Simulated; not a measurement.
# H_N (−1) in a 72-atom cell of GaN (P6_3mc), part 2 of 2

Aim: the structure, spin and electronic states of H_N in GaN (P6_3mc) with charge −1. The model is a cell of 72 host atoms with 1 N taken out and 1 H put in.

Plane-wave PAW DFT, r2SCAN and HSE06; relaxation and single points of a defect supercell at fixed charge in a uniform background.

So far: The structure; Relaxing the atoms, r2SCAN.

### Step 3. Levels and charges at this geometry

Level of this step: plane-wave PAW DFT, r2SCAN; single point of a supercell at fixed charge in a uniform background; PAW set soft_1.

Defect states can disperse in a cell of this size, so the energy is taken again at a 2×2×2 shifted mesh, on the relaxed structure. This run also reports how far each state near the gap is spread, and the spin density at the nuclei.

The sampling is now a 2×2×2 shifted mesh.

qm1_M1.semi/input.yaml

```yaml
crystal:
  checkpoint: "../qm1_M1.relax.run"
  host: checkpoint
total_charge: -1
basis:
  ecutwfc: 500
  xc_grid: 2
hamiltonian:
  xc: r2scan
  pseudopotentials: { kind: paw, paw: { folder: soft_1 } }
kpoints:
  mp_grid: { grid: [2, 2, 2], shift: [0.5, 0.5, 0.5] }
magnetization:
  spin_polarized: true
  initial_magnetization: 1
  spin_locking: { lock_magnetization: hard }
scf:
  occupations: { method: fixed }
  max_iter: 60
output:
  forces: true
  charged_corrections:
    epsilon: [5.83, 5.83, 6.02]
    static_epsilon: [10.1, 10.1, 11.19]
    defect_position: [0.555556, 0.444444, 0.437947]
  eigenvalues: true
  eigenstates: { localisation: true }
  efg: {}
checkpoint:
  read: "../qm1_M1.relax.run"
  write: "../qm1_M1.semi.run"
  compress: false
  write_wavefunctions: false
  write_every: 100000
```

Command:

```bash
$ dft run input.yaml --threads 32 --pin off --max-ram 84787MiB --backend cuda --events-out ev --progress --plain --runs-dir out --max-vram 78GiB
```

Numbers of over 12 decimals in the logs are rounded to 6 here.

The program printed:

```text
[...]
crystal.checkpoint: the structure is that of <dir>, a `relax` run, at its step 14: its result, under r2scan at a charge of -1 e; 72 atoms read, 0 with a starting moment; crystal.structure_sha256 for this input is
[...]
device memory: the entry about to start is reckoned to put 25.1 GiB on a device that reports 168.6 GiB free (of which the cap on the GPU budget leaves the run 78.0 GiB)
GPU FFT provider: cuFFT
GPU libraries: cuBLAS 13.8.1, cuFFT 12.4.0, cuSOLVER 12.3.2
GPU matrix products: emulated (plane waves: as basis.precision tells), large ones in fixed point in workspaces of 1.00 GiB
Crystal: 72 atoms, lattice volume = 818.845 Å³
Basis set: ecut = 500 eV, 20899 PW (Γ), exchange–correlation on 144×144×160 points (8 copies of the dense FFT grid, shifted against one another)
Bands: 395, of which v1, the nominal top of the filled ones, is band 323 counted from 1 (322 counted from 0)
Symmetry: 1 space group operations
[...]
k-points: 4 of 8 (time reversal used)
[...]
Stability of the state it starts from, as read at its close in the collinear treatment: not read, because the mixer in use, unlike msr1, does not test its closes by its own steps (another_mixer); its run was given moments
Starting moments: Σ|m| = 1 μB on 72 of 72 sites; this step starts from the density that it was given
[...]
GPU buffer pool allocated for 414720 grid points (all kernels)
GPU transforms: local potential: pruned to the plane-wave sphere, on 72×72×75; band sums: pruned to the plane-wave sphere, on 72×72×80
[...]
SCF iter  11: F=-149964.453570 eV  HF=-149964.453570 eV  |Δ(HF+E_count)|=   2.30e-8  Δρ=7.08e-7 (↑7.08e-7 ↓6.93e-7)  dr2=8.02e-9  dr2_τ=6.78e-11  dr2_m=3.06e-10  M=1.000 μB ∫|m|=1.171 μB  Hψ=7002
SCF 1 converged in 11 iterations: F = -149964.453570 eV  dr2 = 8.02e-9
[...]
this state was not tested for a lower state beside it, because the mixer in use, unlike msr1, does not test its closes by its own steps (another_mixer; see scf.mixing.algorithm and scf.lower_state_search)
SCF converged after 11 iterations
Magnetization: 1.0000 μB (323.0000 up, 322.0000 down)
Absolute magnetization: 1.1611 μB (∫|ρ↑−ρ↓|, with the PAW one-centre terms)
[...]
Per-site moments (μB) at R_I (Å): [(-4.276698844808887e-6, 0.803623), (-0.000232249, 0.800587), (0.041057, 0.788737), [... 6 left out ...]
Free energy (F): -149964.453570 eV
[...]
Internal energy: -149964.453570 eV  (E = F + TS)
E sigma→0 (E₀):  -149964.453570 eV
Fermi energy:    11.952831 (↑ 11.952831, ↓ 10.701866) eV
[...]
--- Forces (eV/Å), atoms counted from 1 ---
  atom   1  Ga    -0.00629388     0.00032914    -0.06990515
  atom   2  Ga    -0.02801668     0.01253242     0.02657104
  [... 4 atoms left out ...]
  [... 66 more lines of this table ...]
  max |Σ_I F_I| component: 4.62e-3 eV/Å
--- PAW observables at the nuclei: V_zz in 10²¹ V/m², potentials from the cell's mean, atoms counted from 1 ---
  [...]
F Makov-Payne    = n/a  (the rows are of the electrons' constant alone; dft place-levels tells what screens the charge)
[...]
--- Band table (eV; the first three rows and the last of 8) ---
[...]
```

Elapsed: 8.7 s, on 1 × NVIDIA GB200 with 32 threads of Arm Neoverse V2, shared host; peak memory 2.6 GiB.

In the SCF lines HF is the Harris–Foulkes energy and dr2 the Hartree energy of the density residual, in eV; the loop may stop once dr2 is under the threshold and the program's other checks hold. Hψ counts applications of the Hamiltonian.

Under r2SCAN at a 2×2×2 shifted mesh the largest force component on this structure is 0.12 eV/Å, so it isn't at rest in these settings.

States next to the filling edge at the first k-point, on the run's own zero (eigenstates.tsv). The participation number counts the atoms that a state is spread over, of 72; bands count from 0.

| spin | band | energy (eV) | occupation | participation | largest share on | share |
| --- | --- | --- | --- | --- | --- | --- |
| down | 316 | 8.753 | 1.00 | 41.0 | N39 | 0.06 |
| down | 317 | 8.777 | 1.00 | 38.8 | N39 | 0.06 |
| down | 318 | 8.813 | 1.00 | 40.8 | N59 | 0.05 |
| down | 319 | 8.992 | 1.00 | 45.1 | N51 | 0.03 |
| down | 320 | 9.027 | 1.00 | 45.0 | N52 | 0.04 |
| down | 321 | 10.481 | 1.00 | 9.8 | Ga58 | 0.21 |
| down | 322 | 12.615 | 0.00 | 15.2 | Ga26 | 0.14 |
| down | 323 | 12.967 | 0.00 | 16.5 | Ga34 | 0.13 |
| down | 324 | 13.423 | 0.00 | 67.8 | Ga58 | 0.02 |
| down | 325 | 14.183 | 0.00 | 62.3 | Ga14 | 0.04 |
| down | 326 | 14.281 | 0.00 | 63.6 | N39 | 0.03 |
| up | 317 | 8.756 | 1.00 | 39.1 | N39 | 0.06 |
| up | 318 | 8.797 | 1.00 | 39.5 | N59 | 0.04 |
| up | 319 | 8.976 | 1.00 | 44.7 | N51 | 0.03 |
| up | 320 | 9.012 | 1.00 | 44.9 | N52 | 0.04 |
| up | 321 | 10.409 | 1.00 | 10.1 | Ga58 | 0.21 |
| up | 322 | 11.761 | 1.00 | 13.1 | Ga26 | 0.15 |
| up | 323 | 12.853 | 0.00 | 15.5 | Ga34 | 0.14 |
| up | 324 | 13.401 | 0.00 | 68.0 | N55 | 0.02 |
| up | 325 | 14.116 | 0.00 | 59.8 | Ga58 | 0.04 |
| up | 326 | 14.233 | 0.00 | 64.1 | N23 | 0.03 |
| up | 327 | 14.260 | 0.00 | 61.9 | N55 | 0.03 |

Under r2SCAN at the first k-point of a 2×2×2 shifted mesh, the highest filled state is spin up, spread over 13 of 72 atoms, and the lowest empty one, 0.85 eV above it, is spin down, spread over 15 of 72 atoms.

The largest moments in the atoms' spheres: N32 0.05, N60 0.05, N3 0.04, N36 0.03, N67 0.03, Ga26 0.03 μB.

Isotropic hyperfine couplings from the contact spin densities (Fermi contact term with core polarisation, no dipolar part), the largest:

| atom | isotope | distance from the centre (Å) | contact spin density (e/Å³) | A (MHz) |
| --- | --- | --- | --- | --- |
| Ga26 | 69Ga | 1.96 | 9.44 | 1505.2 |
| Ga33 | 69Ga | 2.04 | 7.60 | 1212.4 |
| Ga58 | 69Ga | 1.78 | 0.719 | 114.6 |
| Ga62 | 69Ga | 4.93 | 0.500 | 79.6 |
| Ga18 | 69Ga | 4.89 | 0.319 | 50.8 |
| Ga38 | 69Ga | 4.92 | 0.305 | 48.7 |
| H35 | 1H | 1.01 | -0.0684 | -45.3 |
| Ga29 | 69Ga | 4.54 | 0.258 | 41.1 |
| N32 | 14N | 3.22 | 0.790 | 37.8 |
| N60 | 14N | 3.22 | 0.691 | 33.1 |

### Step 4. Relaxation, HSE06

A change of functional changes the forces, most of all where a carrier localises, so the structure is relaxed again under HSE06.

The sampling is now one point at (¼, ¼, ¼).

qm1_M1.hrelax/input.yaml

```yaml
crystal:
  checkpoint: "../qm1_M1.relax.run"
  host: checkpoint
total_charge: -1
basis:
  ecutwfc: 420
  xc_grid: 2
hamiltonian:
  xc: hse06
  pseudopotentials: { kind: paw, paw: { folder: soft_1 } }
kpoints:
  mp_grid: { grid: [1, 1, 1], shift: [0.25, 0.25, 0.25] }
magnetization:
  spin_polarized: true
  initial_magnetization: 1
  spin_locking: { lock_magnetization: hard }
scf:
  occupations: { method: fixed }
  max_iter: 60
output:
  forces: true
  charged_corrections:
    epsilon: [5.83, 5.83, 6.02]
    static_epsilon: [10.1, 10.1, 11.19]
    defect_position: [0.555556, 0.444444, 0.437947]
relax:
  f_tol: 0.03
  max_steps: 40
  escape_saddle: false
checkpoint:
  write: "../qm1_M1.hrelax.run"
  compress: false
  write_wavefunctions: true
  write_every: 100000
```

The program printed:

```text
[...]
Warning: kpoints.mp_grid.shift: disabling space-group detection — at a shift other than 0 and half a step a hybrid functional's run that is held to the crystal's symmetry can end above its lowest state, and by default nothing tells of it, so the full k-mesh [...]
[...]
exact exchange: scf.exx.singularity resolves to wigner_seitz, which cuts the screened interaction at the faces of the exchange supercell's Wigner-Seitz cell, so that each pair interacts once, at the shortest of its separations (the periodic images that this [...]
[...]
davidson cushion auto → on  (no smearing: the cushion is to keep the highest requested band from converging to the state above it; pin scf.eigensolver.cushion to override)
[...]
Crystal: 72 atoms, lattice volume = 818.845 Å³
Basis set: ecut = 420 eV, 15995 PW (Γ), exchange–correlation on 128×128×144 points (8 copies of the dense FFT grid, shifted against one another)
[...]
Free energy (F): -149679.851586 eV
Frozen-core exchange: fock
[...]
Internal energy: -149679.851586 eV  (E = F + TS)
E sigma→0 (E₀):  -149679.851586 eV
Fermi energy:    11.626631 (↑ 11.626631, ↓ 10.215454) eV
[...]
--- Forces (eV/Å), atoms counted from 1 ---
  atom   1  Ga    -0.00071194     0.00105127    -0.00042761
  atom   2  Ga     0.00342678    -0.00288685    -0.00357096
  [... 4 atoms left out ...]
  [... 66 more lines of this table ...]
  max |Σ_I F_I| component: 1.55e-3 eV/Å
[...]
--- Band table (eV) ---
[...]
guard bands above this table: 36 of the run's 395 bands. The solve was not asked for them (output.publish_guard_bands: true or output.eigenvalues: true publishes all)
--- Relaxed structure (3 steps of the walk, 3 accepted, 0 SCFs on fresh bases) ---
  F+E_penalty+E_count = -149679.85158645 eV   max|allowed force component| = 2.989e-2 eV/Å
  atoms:
    - { symbol: Ga, position: [0.224754, 0.111245, 0.250334] }
    - { symbol: Ga, position: [0.116014, 0.226793, 0.499278] }
    [... 4 atoms left out ...]
  [... 66 more lines of this table ...]
[key lines of the parts left out:]
Magnetization: 1.0000 μB (323.0000 up, 322.0000 down)
```

Elapsed: 31 s, on 1 × NVIDIA GB200 with 32 threads; peak memory 2.8 GiB; 2.3 min of CPU time.

Step by step:

| step | energy less that of the first step (eV) | largest force component (eV/Å) |
| --- | --- | --- |
| 1 | 0.0000 | 0.1453 |
| 2 | -0.0023 | 0.0462 |
| 3 | -0.0030 | 0.0299 |

The atoms that moved most (Å):

| atom | dx | dy | dz | length |
| --- | --- | --- | --- | --- |
| Ga33 | -0.007 | 0.001 | -0.013 | 0.014 |
| H35 | 0.000 | 0.012 | 0.002 | 0.012 |
| Ga58 | 0.007 | 0.002 | 0.007 | 0.010 |
| Ga26 | 0.006 | -0.008 | 0.003 | 0.010 |
| Ga34 | -0.004 | 0.006 | -0.003 | 0.008 |
| N36 | -0.005 | 0.002 | -0.005 | 0.007 |
| N64 | 0.001 | 0.000 | 0.005 | 0.006 |
| Ga38 | -0.002 | 0.001 | -0.005 | 0.005 |

The largest force component ends at 0.0299 eV/Å, within the tolerance of 0.03 eV/Å. The energy fell by 0.00 eV.

Neighbours of H35 at the end:

| atom | distance (Å) |
| --- | --- |
| Ga33 | 1.662 |
| Ga26 | 1.706 |
| Ga34 | 2.325 |
| N28 | 2.431 |
| N3 | 2.528 |
| Ga58 | 2.702 |
| Ga1 | 2.730 |
| N27 | 2.822 |

### Step 5. Single point on the relaxed structure

This run also reports how far each state near the gap is spread, and the spin density at the nuclei.

qm1_M1.hyb/input.yaml

```yaml
crystal:
  checkpoint: "../qm1_M1.hrelax.run"
  host: checkpoint
total_charge: -1
basis:
  ecutwfc: 420
  xc_grid: 2
hamiltonian:
  xc: hse06
  pseudopotentials: { kind: paw, paw: { folder: soft_1 } }
kpoints:
  mp_grid: { grid: [1, 1, 1], shift: [0.25, 0.25, 0.25] }
magnetization:
  spin_polarized: true
  initial_magnetization: 1
  spin_locking: { lock_magnetization: hard }
scf:
  occupations: { method: fixed }
  max_iter: 60
output:
  forces: true
  charged_corrections:
    epsilon: [5.83, 5.83, 6.02]
    static_epsilon: [10.1, 10.1, 11.19]
    defect_position: [0.555556, 0.444444, 0.437947]
  eigenvalues: true
  eigenstates: { localisation: true }
  efg: {}
checkpoint:
  read: "../qm1_M1.hrelax.run"
  write: "../qm1_M1.hyb.run"
  compress: false
  write_wavefunctions: false
  write_every: 100000
```

The program printed:

```text
[...]
Crystal: 72 atoms, lattice volume = 818.845 Å³
Basis set: ecut = 420 eV, 15995 PW (Γ), exchange–correlation on 128×128×144 points (8 copies of the dense FFT grid, shifted against one another)
Bands: 395, of which v1, the nominal top of the filled ones, is band 323 counted from 1 (322 counted from 0)
Symmetry: 1 space group operations
k-points: 1
[...]
Exchange kernel: α = 0.2500, screened, ω = 0.2079 Å⁻¹, Wigner–Seitz truncation, v(0) = 874.4011 eV·Å³, q-mesh 1×1×1, nearest image of the exchange supercell L = 9.55 Å, pair-density grid 45×45×48, without the augmentation charges, whose exchange is taken in [...]
Frozen-core exchange: fock
[...]
SCF iter   2: F=-149679.851586 eV  HF=-149679.851586 eV  |Δ(HF+E_count)|=  4.37e-10  Δρ=9.73e-7 (↑9.73e-7 ↓5.60e-7)  dr2=4.83e-9  dr2_m=3.76e-9  M=1.000 μB ∫|m|=1.173 μB  Hψ=1933
[...]
SCF 2 converged in 4 iterations: F = -149679.851586 eV  dr2 = 5.77e-11
[...]
Magnetization: 1.0000 μB (323.0000 up, 322.0000 down)
Absolute magnetization: 1.1596 μB (∫|ρ↑−ρ↓|, with the PAW one-centre terms)
[...]
Per-site moments (μB) at R_I (Å): [(5.151688334090464e-5, 0.803444), (-0.000177596, 0.800215), (0.021378, 0.788673), [... 6 left out ...]
Free energy (F): -149679.851586 eV
[...]
Internal energy: -149679.851586 eV  (E = F + TS)
E sigma→0 (E₀):  -149679.851586 eV
Fermi energy:    11.626624 (↑ 11.626624, ↓ 10.215448) eV
[...]
--- Forces (eV/Å), atoms counted from 1 ---
  atom   1  Ga    -0.00065238     0.00121752    -0.00033626
  atom   2  Ga     0.00371076    -0.00290073    -0.00358568
  [... 4 atoms left out ...]
  [... 66 more lines of this table ...]
  max |Σ_I F_I| component: 1.04e-4 eV/Å
[...]
--- Band table (eV) ---
[...]
```

Wall time 17 s (1 × NVIDIA GB200 with 32 threads); peak memory 2.8 GiB.

Under HSE06 at one point at (¼, ¼, ¼), the highest filled state is spin up, spread over 13 of 72 atoms, and the lowest empty one, 1.29 eV above it, is spin down, spread over 15 of 72 atoms.

The largest moments in the atoms' spheres: N32 0.06, N60 0.04, N36 0.03, Ga26 0.03, N3 0.02, Ga33 0.02 μB.

Contact couplings A = (2/3) μ0 ge μB gN μN ρs / (2S h), for each element's most abundant magnetic isotope:

| atom | isotope | distance from the centre (Å) | contact spin density (e/Å³) | A (MHz) |
| --- | --- | --- | --- | --- |
| Ga26 | 69Ga | 1.96 | 9.95 | 1586.4 |
| Ga33 | 69Ga | 2.05 | 7.38 | 1176.3 |
| Ga18 | 69Ga | 4.89 | 0.785 | 125.2 |
| Ga58 | 69Ga | 1.78 | 0.747 | 119.1 |
| Ga62 | 69Ga | 4.93 | 0.334 | 53.3 |

From the caveats of place-levels on the HSE06 run of this state at one point at (¼, ¼, ¼), each cut to its opening words:

- charge −1 (1 μB): how wide its charge is, is not read beside other atoms or cores, and a band state would take no correction
- charge −1 (1 μB): its displacements don't fall off away from the defect: farther atoms stand 0.016 Å off the host's places
- charge −1 (1 μB): flagged: stability check not made

### Step 6. Outcome

| Property | Result |
| --- | --- |
| charge | −1 |
| total moment | 1.00 μB, locked in the input |
| energy gained in the first finished relaxation of this state as set up | 3.27 eV, from the randomly displaced start |
| largest displacement from the ideal sites (HSE06) | 1.01 Å, counted against the far atoms |
| neighbours of H35 (HSE06) | Ga 1.66, Ga 1.71, Ga 2.33, N 2.43, N 2.53, Ga 2.70, Ga 2.73 Å |
| move of H35 off its site | 1.01 Å |
| highest filled state at the first k-point (r2SCAN, 2×2×2 shifted mesh) | spin up, spread over 13 of 72 atoms |
| lowest empty state at the first k-point (r2SCAN, 2×2×2 shifted mesh) | 0.85 eV above it, spin down, spread over 15 of 72 atoms |
| largest moment in an atom's sphere (r2SCAN, 2×2×2 shifted mesh) | 0.05 μB on N32, 3.2 Å from the centre; 1 other comes within a tenth of that |
| highest filled state at the first k-point (HSE06, one point at (¼, ¼, ¼)) | spin up, spread over 13 of 72 atoms |
| lowest empty state at the first k-point (HSE06, one point at (¼, ¼, ¼)) | 1.29 eV above it, spin down, spread over 15 of 72 atoms |
| largest moment in an atom's sphere (HSE06, one point at (¼, ¼, ¼)) | 0.06 μB on N32, 3.2 Å from the centre |
| largest contact hyperfine coupling (HSE06, one point at (¼, ¼, ¼)) | 1586 MHz (69Ga, Ga26) |

**Reading.** At charge −1 the cell relaxes by 3.27 eV from its start (a figure that depends in part on that start) in its first finished relaxation; after the last one (HSE06) atoms stand up to 1.01 Å from the ideal sites; at the first k-point (r2SCAN, 2×2×2 shifted mesh) the highest filled state is spread over 13 of 72 atoms and the lowest empty one lies 0.85 eV above it. place-levels (HSE06) holds charge −1 at 1 μB, and puts (0/−1) at 3.71 eV above the valence top, with a gap of 3.20 eV. The energy fell by 3.274 eV from the randomly displaced start; against the sites as typed, H35 ends farthest off, by 1.01 Å, once the mean shift is taken out. H35 ends 1.01 Å from where it was put, so the defect's name tells the start alone. Under r2SCAN at a 2×2×2 shifted mesh the largest force component on this structure is 0.12 eV/Å, so it isn't at rest in these settings. Under r2SCAN at a 2×2×2 shifted mesh, the place-levels run that reads this state adds a band-filling term of -0.29 eV, which it does where it finds carriers beyond a band edge of the host. Under HSE06, first to last step the energy falls by 0.003 eV; the largest move, 0.014 Å, is that of Ga33. What this leaves open (HSE06 results): one k-point off the zone centre stands for the whole zone.

[Logs are printed without paths, hosts, clocks, repeated set-up lines and the standing remarks that a program may print on its own settings, such as how far it seeks lower states.]

[Hosts, paths, dates, database ids (printed as entryN), source tags and the programs' standing remarks are cut or masked in the printed files.]

[A defect's name tells the site on which it was built; relaxed atoms can leave that site.]

[For some hosts the program warned that the k-mesh of the response run may be too coarse for force constants and the static dielectric constant; such warnings are not shown here.]
